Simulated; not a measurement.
LiNbO3 (R3c), computed twice by G0W0.

```xyz
10
Lattice="2.5758 1.4871 4.6230 -2.5758 1.4871 4.6230 0.0000 -2.9743 4.6230" Properties=species:S:1:pos:R:3 pbc="T T T"
Li    0.0000    0.0000    3.9041
Li    0.0000    0.0000   10.8386
Nb    0.0000    0.0000    0.0008
Nb    0.0000    0.0000    6.9353
O    -0.6338   -1.4403    5.5026
O     1.5642    0.1713    5.5026
O    -0.9305    1.2690    5.5026
O    -1.6453   -0.2181    7.8141
O     0.6338    1.5340    7.8141
O     1.0116   -1.3159    7.8141
```

The cell and positions come from the Crystallography Open Database and are kept as given unless a step says otherwise.

The first (start PBE, 4×4×4 mesh, 278 empty bands, screening to 110 eV, hard PAW files; 1 × NVIDIA H100 80GB HBM3 (shared by 3 runs) with 4 threads of AMD EPYC 7R13 (Zen 3), shared host) gave, on its mesh: starting gap 3.61 eV, G0W0 gap 5.13 eV, RPA ε∞ (mean) 5.10, 37 s.

The second changes empty bands from 278 to 1787 and screening cutoff (eV) from 110.0 to 380. What does it give?

It gave: starting gap 3.61 eV, G0W0 gap 5.24 eV, RPA ε∞ (mean) 5.07, 4.5 min. The G0W0 gap moves by +0.12 eV, +0.00 eV from the start and +0.12 eV from the correction. Σc changes by −0.57 eV at the valence top and −0.41 eV at the conduction bottom, and Σx − Vxc between them by −0.05 eV.

Limits: not at the basis limit; no spin-orbit coupling.

[Paths, hosts, dates, memory and timing lines, banners, echoed tables and standing remarks are left out of the program output.]

[Logs are printed without paths, hosts, clocks, repeated set-up lines and the standing remarks that a program may print on its own settings, such as how far it seeks lower states.]

[Runs of the session that timed out or met a known fault of the program may be left out.]

[Cells called generated may have been cut or substituted from an entry of the Crystallography Open Database or the Materials Project.]

[Hosts, paths, dates, database ids (printed as entryN), source tags and the programs' standing remarks are cut or masked in the printed files.]
